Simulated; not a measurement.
# The substitutional impurity Ru_Al in AlN (P6_3mc) at charge +1, part 2 of 2

One charge state (+1) of a substitutional impurity in AlN (P6_3mc), run in a cell of 72 host atoms with 1 Al taken out and 1 Ru put in.

Plane-wave PAW DFT, r2SCAN; relaxation and single points of a defect supercell at fixed charge in a uniform background.

So far: The starting structure; Geometry, r2SCAN.

### 2. Geometry, r2SCAN (continued)

Level of this step: plane-wave PAW DFT, r2SCAN; relaxation of all atoms of a defect supercell at fixed charge in a uniform background; PAW set soft_1.

Step by step:

| step | energy less that of the first step (eV) | largest force component (eV/Å) |
| --- | --- | --- |
| 1 | 0.0000 | 3.3324 |
| 2 | -1.9466 | 1.0291 |
| 3 | -2.5243 | 0.9868 |
| 4 | -2.5500 | 0.3734 |
| 5 | -2.5626 | 0.1188 |
| 6 | -2.5637 | 0.0314 |
| 7 | -2.5639 | 0.0170 |

The atoms that moved most (Å, from the sites as typed, ahead of the random displacement, the mean shift of all atoms taken out):

| atom | dx | dy | dz | length |
| --- | --- | --- | --- | --- |
| N35 | 0.122 | -0.071 | -0.026 | 0.144 |
| N11 | -0.123 | -0.068 | -0.024 | 0.143 |
| N43 | -0.003 | 0.140 | -0.023 | 0.142 |
| N36 | 0.003 | -0.002 | 0.065 | 0.065 |
| Al37 | 0.043 | -0.025 | 0.020 | 0.054 |
| Al45 | 0.001 | 0.050 | 0.019 | 0.054 |
| Al13 | -0.043 | -0.025 | 0.019 | 0.053 |
| Al33 | 0.033 | -0.020 | -0.036 | 0.053 |

The largest force component ends at 0.0170 eV/Å, within the tolerance of 0.02 eV/Å. The energy fell by 2.56 eV, counted from the randomly displaced start.

Neighbours of Ru34 at the end:

| atom | distance (Å) |
| --- | --- |
| N40 | 1.946 |
| N43 | 2.016 |
| N35 | 2.017 |
| N11 | 2.018 |
| N36 | 2.971 |
| Al41 | 3.083 |
| Al9 | 3.084 |
| Al33 | 3.084 |

### 3. Single point on the relaxed structure

Defect states can disperse in a cell of this size, so the energy is taken again at a 2×2×2 shifted mesh, on the relaxed structure. This run also reports how far each state near the gap is spread, and the spin density at the nuclei.

The sampling is now a 2×2×2 shifted mesh.

The input, qp1_M4.point/input.yaml:

```yaml
crystal:
  checkpoint: "../qp1_M4.relax.run"
  host: checkpoint
total_charge: 1
basis:
  ecutwfc: 500
  xc_grid: 2
hamiltonian:
  xc: r2scan
  pseudopotentials: { kind: paw, paw: { folder: soft_1 } }
kpoints:
  mp_grid: { grid: [2, 2, 2], shift: [0.5, 0.5, 0.5] }
magnetization:
  spin_polarized: true
  initial_magnetization: 4
  spin_locking: { lock_magnetization: hard }
scf:
  occupations: { method: fermi_dirac, width: 0.01 }
  max_iter: 80
output:
  forces: true
  eigenvalues: true
  charged_corrections:
    epsilon: [4.49, 4.49, 4.72]
    static_epsilon: [8.15, 8.15, 9.65]
    defect_position: [0.444444, 0.555556, 0.499602]
  eigenstates: { localisation: true }
  populations: true
  efg: {}
checkpoint:
  read: "../qp1_M4.relax.run"
  write: "../qp1_M4.point.run"
  compress: false
  write_wavefunctions: false
  write_every: 100000
```

Launch:

```sh
> dft run input.yaml --threads 4 --pin off --max-ram 15073MiB --backend cpu --events-out ev --progress --plain --runs-dir out
```

Numbers of over 12 decimals in the logs are rounded to 6 here.

The program printed:

```text
[...]
crystal.checkpoint: the structure is that of <dir>, a `relax` run, at its step 7: its result, under r2scan at a charge of 1 e; 72 atoms read, 1 with a starting moment; crystal.structure_sha256 for this input is
Ru: output.efg is read without spin–orbit coupling, which moves field gradients at and beside such atoms by some per cent and up to a factor of two; PAW files take it under magnetization.noncollinear and magnetization.spin_orbit
[...]
Crystal: 72 atoms, lattice volume = 748.907 Å³
Basis set: ecut = 500 eV, 18913 PW (Γ), exchange–correlation on 144×144×150 points (8 copies of the dense FFT grid, shifted against one another)
Bands: 224, of which v1, the nominal top of the filled ones, is band 150 counted from 1 (149 counted from 0)
Symmetry: 1 space group operations
[...]
k-points: 4 of 8 (time reversal used)
[...]
Stability of the state it starts from, as read at its close in the collinear treatment: not read, because the mixer in use, unlike msr1, does not test its closes by its own steps (another_mixer); its run was given moments
Starting moments: Σ|m| = 4 μB on 1 of 72 sites; this step starts from the density that it was given
[...]
SCF iter   9: F=-38777.544844 eV  HF=-38777.544844 eV  |F-HF|=1.83e-8  |Δ(HF+E_count)|=   1.01e-7  Δρ=2.91e-6 (↑2.71e-6 ↓2.91e-6)  dr2=9.33e-8  dr2_τ=1.38e-9  dr2_m=2.40e-9  M=4.000 μB ∫|m|=4.132 μB  ethr=3.33e-11  ⟨swp⟩=6.9  Hψ=5639  notcnv=0
SCF 1 converged in 9 iterations: F = -38777.544844 eV  dr2 = 9.33e-8
[...]
this state was not tested for a lower state beside it, because the mixer in use, unlike msr1, does not test its closes by its own steps (another_mixer; see scf.mixing.algorithm and scf.lower_state_search)
SCF converged after 9 iterations
Magnetization: 4.0000 μB (152.0000 up, 148.0000 down)
Absolute magnetization: 4.1339 μB (∫|ρ↑−ρ↓|, with the PAW one-centre terms)
[...]
Per-site moments (μB) at R_I (Å): [(6.485240689409823e-5, 0.777503), (0.00503149, 0.770184), (0.00142788, 0.774798), [... 69 left out ...]
Free energy (F): -38777.544844 eV
[...]
Internal energy: -38777.544844 eV  (E = F + TS)
E sigma→0 (E₀):  -38777.544844 eV
Fermi energy:    8.911145 (↑ 9.050431, ↓ 8.026108) eV
[...]
--- Forces (eV/Å), atoms counted from 1 ---
  atom   1  Al     0.02874348    -0.01684432    -0.02453504
  atom   2  Al     0.01942687     0.01949429     0.00286748
  [... 6 atoms left out ...]
  atom   9  Al     0.02672112    -0.01502384    -0.02293920
  [... 1 atom left out ...]
  atom  11  N     -0.02283168    -0.04669869    -0.01498009
  [... 1 atom left out ...]
  atom  13  Al     0.02775383    -0.01419908    -0.01635608
  [... 20 atoms left out ...]
  atom  34  Ru     0.02221735    -0.01082957     0.01947883
  atom  35  N      0.03569496    -0.01807570     0.03565882
  atom  36  N     -0.03841508     0.02401901     0.02955192
  [... 3 atoms left out ...]
  atom  40  N     -0.02503353     0.00537185    -0.00759264
  atom  41  Al     0.02799301    -0.01526043    -0.01986141
  [... 1 atom left out ...]
  atom  43  N      0.02902106     0.04529510    -0.02150733
  [... 1 atom left out ...]
  atom  45  Al     0.02604902    -0.01230559    -0.01783395
  [... 27 atoms left out ...]
  max |Σ_I F_I| component: 1.58e-2 eV/Å
--- PAW observables at the nuclei: V_zz in 10²¹ V/m², potentials from the cell's mean, atoms counted from 1 ---
  [... 16 lines on atoms farther from the defect left out ...]
  atom   9  Al V_zz =    +1.654479   η = 0.5707   by run symmetry: allowed
            electrostatic potential = -1231.045288 V   contact ρ = 10108.169670 e/Å³   contact ρ_s (e/Å³): all electrons +0.073715, valence +0.069946
  [... 2 lines on atoms farther from the defect left out ...]
  atom  11  N  V_zz =    +1.960726   η = 0.4376   by run symmetry: allowed
[...]
atom  13  Al V_zz =    +1.792595   η = 0.4429   by run symmetry: allowed
[...]
atom  34  Ru V_zz =   +29.895798   η = 0.0068   by run symmetry: allowed
[...]
atom  35  N  V_zz =    +2.032604   η = 0.4111   by run symmetry: allowed
[...]
atom  36  N  V_zz =    +1.266282   η = 0.0084   by run symmetry: allowed
[...]
atom  40  N  V_zz =    +4.941880   η = 0.0040   by run symmetry: allowed
[...]
atom  41  Al V_zz =    +1.672760   η = 0.5639   by run symmetry: allowed
[...]
atom  43  N  V_zz =    +1.988797   η = 0.4309   by run symmetry: allowed
[...]
atom  45  Al V_zz =    +1.782545   η = 0.4434   by run symmetry: allowed
[...]
F Makov-Payne    = n/a  (the rows are of the electrons' constant alone; dft place-levels tells what screens the charge)
[...]
--- Band table (eV; the first three rows and the last of 8) ---
[...]
[... further k-points left out ...]
--- Löwdin populations: 72 sites ---
  site symbol       q [e]    m [muB]
     0     Al      1.8530     0.0003
     1     Al      1.8720     0.0146
  [... 6 atoms left out ...]
     8     Al      1.8750     0.0050
  [... 1 atom left out ...]
    10      N      5.9667     0.3162
  [... 1 atom left out ...]
    12     Al      1.8677     0.0095
  [... 20 atoms left out ...]
    33     Ru     14.6688     2.6103
    34      N      5.9640     0.3137
    35      N      6.0508    -0.0069
  [... 3 atoms left out ...]
    39      N      5.8381     0.1098
    40     Al      1.8750     0.0050
  [... 1 atom left out ...]
    42      N      5.9655     0.3149
  [... 1 atom left out ...]
    44     Al      1.8675     0.0096
  [... 27 atoms left out ...]
  spilling = 0.008184 (of n_electrons = 300.000000)
```

It took 3.5 min on 4 threads of Arm Neoverse V1, shared host; peak memory 4.7 GiB.

Under r2SCAN at a 2×2×2 shifted mesh the largest force component on this structure is 0.05 eV/Å.

From eigenstates.tsv, first k-point; energies on the run's zero. The participation number counts the atoms that a state is spread over, of 72; bands count from 0.

| spin | band | energy (eV) | occupation | participation | largest share on | share |
| --- | --- | --- | --- | --- | --- | --- |
| down | 142 | 6.575 | 1.00 | 39.7 | N15 | 0.05 |
| down | 143 | 6.603 | 1.00 | 40.5 | N51 | 0.05 |
| down | 144 | 6.747 | 1.00 | 40.8 | N36 | 0.06 |
| down | 145 | 6.775 | 1.00 | 39.1 | N7 | 0.04 |
| down | 146 | 6.852 | 1.00 | 37.1 | N56 | 0.04 |
| down | 147 | 6.943 | 1.00 | 40.5 | N56 | 0.04 |
| down | 148 | 9.107 | 0.00 | 2.3 | Ru34 | 0.65 |
| down | 149 | 9.146 | 0.00 | 2.4 | Ru34 | 0.64 |
| down | 150 | 10.213 | 0.00 | 3.6 | Ru34 | 0.51 |
| down | 151 | 10.249 | 0.00 | 3.7 | Ru34 | 0.49 |
| down | 152 | 10.332 | 0.00 | 3.6 | Ru34 | 0.50 |
| up | 146 | 6.791 | 1.00 | 38.0 | N27 | 0.05 |
| up | 147 | 6.871 | 1.00 | 37.4 | Ru34 | 0.07 |
| up | 148 | 7.037 | 1.00 | 13.4 | Ru34 | 0.22 |
| up | 149 | 7.109 | 1.00 | 9.9 | Ru34 | 0.27 |
| up | 150 | 8.468 | 1.00 | 4.4 | Ru34 | 0.42 |
| up | 151 | 8.624 | 1.00 | 4.8 | Ru34 | 0.39 |
| up | 152 | 9.383 | 0.00 | 4.3 | Ru34 | 0.43 |
| up | 153 | 13.157 | 0.00 | 58.6 | Ru34 | 0.04 |
| up | 154 | 13.170 | 0.00 | 65.3 | Al37 | 0.02 |
| up | 155 | 13.223 | 0.00 | 62.8 | Al38 | 0.03 |
| up | 156 | 13.452 | 0.00 | 62.9 | Al18 | 0.03 |

Under r2SCAN at the first k-point of a 2×2×2 shifted mesh, the highest filled state is spin up, spread over 5 of 72 atoms, and the lowest empty one, 0.48 eV above it, is spin down, spread over 2 of 72 atoms.

Löwdin populations of the atoms near the centre, and their excess over far atoms of the same element, which can also hold differences between inequivalent host sites (the log counts sites from 0):

| atom | distance from the centre (Å) | electrons | excess |
| --- | --- | --- | --- |
| Ru34 | 0.04 | 14.669 | - |
| N40 | 1.91 | 5.838 | -0.225 |
| N11 | 2.02 | 5.967 | -0.096 |
| N43 | 2.03 | 5.966 | -0.098 |
| N35 | 2.04 | 5.964 | -0.099 |
| N36 | 3.01 | 6.051 | -0.012 |
| Al13 | 3.11 | 1.868 | 0.013 |
| Al9 | 3.11 | 1.875 | 0.020 |

The largest moments in the atoms' spheres: Ru34 1.88, N11 0.21, N43 0.21, N35 0.21, N40 0.10, N51 0.02 μB.

Contact couplings A = (2/3) μ0 ge μB gN μN ρs / (2S h), for each element's most abundant magnetic isotope:

| atom | isotope | distance from the centre (Å) | contact spin density (e/Å³) | A (MHz) |
| --- | --- | --- | --- | --- |
| Ru34 | 101Ru | 0.04 | -7.44 | 63.6 |
| N11 | 14N | 2.02 | 0.604 | 7.2 |
| N43 | 14N | 2.03 | 0.598 | 7.2 |
| N35 | 14N | 2.04 | 0.594 | 7.1 |
| Al42 | 27Al | 3.14 | 0.159 | 6.9 |
| Al10 | 27Al | 3.13 | 0.158 | 6.8 |
| Al66 | 27Al | 3.15 | 0.158 | 6.8 |
| Al37 | 27Al | 3.12 | 0.158 | 6.8 |
| Al58 | 27Al | 3.16 | 0.158 | 6.8 |
| Al26 | 27Al | 3.15 | 0.158 | 6.8 |

From the caveats of place-levels on the r2SCAN run of this state at a 2×2×2 shifted mesh, each cut to its opening words:

- charge +1 (4 μB): flagged: stability check not made

### 4. What came out

```json
{"charge": "+1", "total moment": "4.00 μB, locked in the input", "energy over the lowest state of this charge, uncorrected": "1.16 eV", "energy gained in the first finished relaxation of this state as set up": "2.56 eV, from the randomly displaced start", "largest displacement from the ideal sites": "0.14 Å", "neighbours of Ru34": "N 1.95, N 2.02, N 2.02, N 2.02, N 2.97, Al 3.08, Al 3.08, Al 3.08 Å", "correction by place-levels, image charge and alignment (r2SCAN)": "0.54 eV", "move of Ru34 off its site": "0.04 Å", "highest filled state at the first k-point": "spin up, spread over 5 of 72 atoms", "lowest empty state at the first k-point": "0.48 eV above it, spin down, spread over 2 of 72 atoms", "largest moment in an atom's sphere": "1.88 μB on Ru34", "largest contact hyperfine coupling": "64 MHz (101Ru, Ru34)"}
```

At charge +1 the cell relaxes by 2.56 eV from its start (a figure that depends in part on that start) in its first finished relaxation; after the last one (r2SCAN) atoms stand up to 0.14 Å from the ideal sites; at the first k-point the highest filled state is spread over 5 of 72 atoms and the lowest empty one lies 0.48 eV above it. place-levels (r2SCAN) holds charge +1 at 0 μB (lowest), 2 μB (0.79 eV over the lowest) and 4 μB (1.18 eV over the lowest), and puts (+2/+1) at 0.45 eV and (+1/0) at 2.35 eV above the valence top, with a gap of 4.88 eV. Another run of this charge, with another spin or start, lies 1.16 eV lower under r2SCAN at a 2×2×2 shifted mesh, so this is not the ground state. The energy fell by 2.564 eV from the randomly displaced start; against the sites as typed, N35 ends farthest off, by 0.14 Å, once the mean shift is taken out. Limits: r2SCAN makes the gap too small and tends to spread out bound carriers; spin–orbit coupling, which can matter with heavy atoms, is left out.

[Logs are printed without paths, hosts, clocks, repeated set-up lines and the standing remarks that a program may print on its own settings, such as how far it seeks lower states.]

[Hosts, paths, dates, database ids (printed as entryN), source tags and the programs' standing remarks are cut or masked in the printed files.]

[A defect's name tells the site on which it was built; relaxed atoms can leave that site.]

[For some hosts the program warned that the k-mesh of the response run may be too coarse for force constants and the static dielectric constant; such warnings are not shown here.]
